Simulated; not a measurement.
# MnPt: which magnetic order is lowest, part 2 of 2

A self-consistent run ends on one state, which hangs on the start. Several orders of MnPt are therefore started and their energies compared.

Plane-wave spin-polarised DFT; first run at PBEsol; each input names its own settings.

So far, largest site moment (μB): step 2 (order 1, typed as ferro +) 3.64; step 3 (order 2, typed as antiferro q=(1/2,1/2,1/2) +−) 3.58; step 4 (order 3, typed as antiferro q=(0,1/2,1/2) +−) 3.60; step 5 (run 4 (antiferro q=(0,1/2,0) +−)) 3.63.

## (6) Start 5: antiferro q=(0,0,1/2) +−

Level of this step: PBEsol; plane-wave spin-polarised DFT, collinear, default PAW files, self-consistent single point.

The cell is doubled to 4 atoms to hold this order.

This run holds the same structure in another cell (b 5.660 → 2.830 Å, c 3.660 → 7.320 Å).

The input, input.yaml:

```yaml
crystal:
  lattice:
    - [2.83, 0.0, 0.0]
    - [0.0, 2.83, 0.0]
    - [0.0, 0.0, 7.32]
  atoms:
    - { symbol: Mn, position: [0.0, 0.0, 0.0], spin: 3.5 }
    - { symbol: Mn, position: [0.0, 0.0, 0.5], spin: -3.5 }
    - { symbol: Pt, position: [0.5, 0.5, 0.25] }
    - { symbol: Pt, position: [0.5, 0.5, 0.75] }
magnetization:
  spin_polarized: true
kpoints:
  mp_grid: { grid: [14, 14, 5] }
hamiltonian:
  xc: pbesol
scf:
  occupations: { method: fermi_dirac, width: 0.15 }
  lower_state_search: "off"
checkpoint:
  write: ground.run
  compress: false
  write_wavefunctions: false
  write_every: 100000
```

Launch:

```sh
$ dft run input.yaml --threads 4 --pin off --max-ram 8192MiB --backend cpu --events-out ev --progress --plain --runs-dir out
```

Numbers of over 12 decimals in the logs are rounded to 6 here.

The log of the run:

```text
[...]
Crystal: 4 atoms, lattice volume = 58.625 Å³
Basis set: ecut = 420 eV, 1133 PW (Γ)
Bands: 45, of which v1, the nominal top of the filled ones, is band 33 counted from 1 (32 counted from 0)
Symmetry: 16 space group operations
[...]
k-points: 108 of 980
[...]
Starting moments: Σ|m| = 7 μB on 2 of 4 sites
[...]
Absolute magnetization: 7.9223 μB (∫|ρ↑−ρ↓|, with the PAW one-centre terms)
[...]
Per-site moments (μB) at R_I (Å): [(3.661490, 1.118579), (-3.661490, 1.118579), (7.224527309923384e-16, 1.118579), (-6.937141081994152e-16, 1.118579)]
Free energy (F): -32506.232591 eV
[...]
Internal energy: -32506.017290 eV  (E = F + TS)
E sigma→0 (E₀):  -32506.124941 eV
Entropy (-TS):   -0.215300 eV (-53.825 meV/atom)
Fermi energy:    19.325895 eV
[...]
[key lines of the parts left out:]
SCF converged after 11 iterations
Magnetization: 0.0000 μB (33.0000 up, 33.0000 down)
```

Run time: 4.5 s. Hardware: 4 threads of Arm Neoverse V1, shared host; peak memory 0.6 GiB.

The run ends antiferromagnetic, with moments up to 3.66 μB, 30.6 meV an atom below the first run in free energy.

## (7) Order 6, typed as antiferro q=(1/2,1/2,0) +−

This order needs a doubled cell of 4 atoms.

This run holds the same structure in another cell (a 2.830 → 5.660 Å, b 2.830 → 4.002 Å, c 7.320 → 3.660 Å, γ 90.0 → 45.0°).

input.yaml, the sections that differ from step 6:

```yaml
crystal:
  lattice:
    - [5.66, 0.0, 0.0]
    - [2.83, 2.83, 0.0]
    - [0.0, 0.0, 3.66]
  atoms:
    - { symbol: Mn, position: [0.0, 0.0, 0.0], spin: 3.5 }
    - { symbol: Mn, position: [0.5, 0.0, 0.0], spin: -3.5 }
    - { symbol: Pt, position: [0.0, 0.5, 0.5] }
    - { symbol: Pt, position: [0.5, 0.5, 0.5] }
kpoints:
  mp_grid: { grid: [7, 14, 10] }
# magnetization, hamiltonian, scf, checkpoint: as in step 6
```

The log of the run:

```text
[...]
Crystal: 4 atoms, lattice volume = 58.625 Å³
Basis set: ecut = 420 eV, 1117 PW (Γ)
Bands: 45, of which v1, the nominal top of the filled ones, is band 33 counted from 1 (32 counted from 0)
Symmetry: 16 space group operations
[...]
k-points: 120 of 980
[...]
Starting moments: Σ|m| = 7 μB on 2 of 4 sites
[...]
Absolute magnetization: 7.7611 μB (∫|ρ↑−ρ↓|, with the PAW one-centre terms)
[...]
Per-site moments (μB) at R_I (Å): [(3.655490, 1.118579), (-3.655490, 1.118579), (-6.736336231610958e-16, 1.118579), (6.736336231610958e-16, 1.118579)]
Free energy (F): -32506.744920 eV
[...]
Internal energy: -32506.655907 eV  (E = F + TS)
E sigma→0 (E₀):  -32506.700413 eV
Entropy (-TS):   -0.089013 eV (-22.253 meV/atom)
Fermi energy:    19.585699 eV
[...]
[key lines of the parts left out:]
SCF converged after 10 iterations
Magnetization: 0.0000 μB (33.0000 up, 33.0000 down)
```

Run time: 5 s. Hardware: 4 threads; peak memory 0.63 GiB.

The run ends antiferromagnetic, with moments up to 3.66 μB, 159 meV an atom below the first run in free energy.

## (8) Energies of the orders

Lowest of the starts tried; no proof of the ground state. Ranking, by row:

| typed order | final state | order kept | energy over the lowest (meV an atom) | energy (meV a magnetic atom) | largest moment (μB) | net moment (μB a cell) | atoms |
| --- | --- | --- | --- | --- | --- | --- | --- |
| antiferro q=(1/2,1/2,0) +- | antiferromagnetic | yes | 0 | 0 | 3.655 | 0 | 4 |
| antiferro q=(1/2,1/2,1/2) +- | antiferromagnetic | yes | 32.78 | 65.56 | 3.585 | 0 | 4 |
| antiferro q=(0,1/2,0) +- | antiferromagnetic | yes | 55.13 | 110.3 | 3.633 | 0 | 4 |
| antiferro q=(0,0,1/2) +- | antiferromagnetic | yes | 128.1 | 256.2 | 3.661 | 0 | 4 |
| antiferro q=(0,1/2,1/2) +- | antiferromagnetic | yes | 130.8 | 261.5 | 3.603 | 0 | 4 |
| ferro + | ferromagnetic | yes | 158.6 | 317.3 | 3.638 | 4.066 | 2 |

## (9) Do the couplings give these energies?

Couplings from a run on the lowest state (constrained moments), the nearest shells, then any above a tenth of the largest J:

| pair | distance (Å) | mean J (meV) | range within the shell (meV) |
| --- | --- | --- | --- |
| Mn–Mn | 2.83 | -22.6 | 0 |
| Mn–Mn | 3.66 | 15.1 | 0 |
| Mn–Mn | 4.00 | 3.23 | 0 |
| Mn–Mn | 4.63 | -3.85 | 0 |
| Mn–Mn | 5.42 | -7.68 | 0 |
| Mn–Mn | 5.66 | 3.74 | 0 |
| Mn–Mn | 6.33 | 0.232 | 0 |
| Mn–Mn | 6.74 | 0.647 | 0 |

With E = −Σ J e·e over ordered pairs, summed pair by pair out to 11.21 Å, the orders cost (meV a magnetic atom):

| typed order | self-consistent | from the couplings |
| --- | --- | --- |
| antiferro q=(1/2,1/2,0) +- | 0.0 | 0.0 |
| antiferro q=(1/2,1/2,1/2) +- | 65.6 | 34.2 |
| antiferro q=(0,1/2,0) +- | 110.3 | 37.1 |
| antiferro q=(0,0,1/2) +- | 256.2 | 134.4 |
| antiferro q=(0,1/2,1/2) +- | 261.5 | 227.7 |
| ferro + | 317.3 | 255.0 |

## (10) Outcome

| Property | Result |
| --- | --- |
| lowest state found | antiferromagnetic (typed antiferro q=(1/2,1/2,0) +−) |
| largest site moment in that state | 3.66 μB |
| net moment a cell in that state | 0 μB |
| next state | antiferromagnetic, 65.6 meV a magnetic atom higher |

**Reading.** Of the runs that finished, the antiferromagnetic state from the start «antiferro q=(1/2,1/2,0) +−» lies lowest, with moments up to 3.66 μB, 66 meV a magnetic atom below the next, another antiferromagnetic state. The moments on Mn change by no more than 3 % between the orders, so they keep their size. The couplings rank the orders as the self-consistent runs do; the largest miss is 122 meV, on an order at 256 meV. These are free energies at a smearing of 0.15 eV; extrapolated to zero width the step to the next state is 83.9 meV a magnetic atom.

Caveats: The k meshes of the cells are not all equivalent, which blurs small differences. Only free energies at a smearing of 0.15 eV are compared; with states at the Fermi level the differences shift at zero width. Only 6 distinct collinear end states were compared; further patterns, canted and longer-period orders are not in the ranking. The cell is a database entry; whether it is the phase that this substance takes at low temperature was not checked, so the results belong to this structure alone. The program's own search for lower states was off in the run that this rests on.

[Logs and program files are shortened in this print: banners, set-up blocks, solver, clock and traceback lines can be left out without a mark of their own.]

[Logs are printed without paths, hosts, clocks, repeated set-up lines and the standing remarks that a program may print on its own settings, such as how far it seeks lower states.]

[Hosts, paths, dates, database ids (printed as entryN), source tags and the programs' standing remarks are cut or masked in the printed files.]

[Where a cell is said to come from a database of computed structures, the database is the Materials Project.]
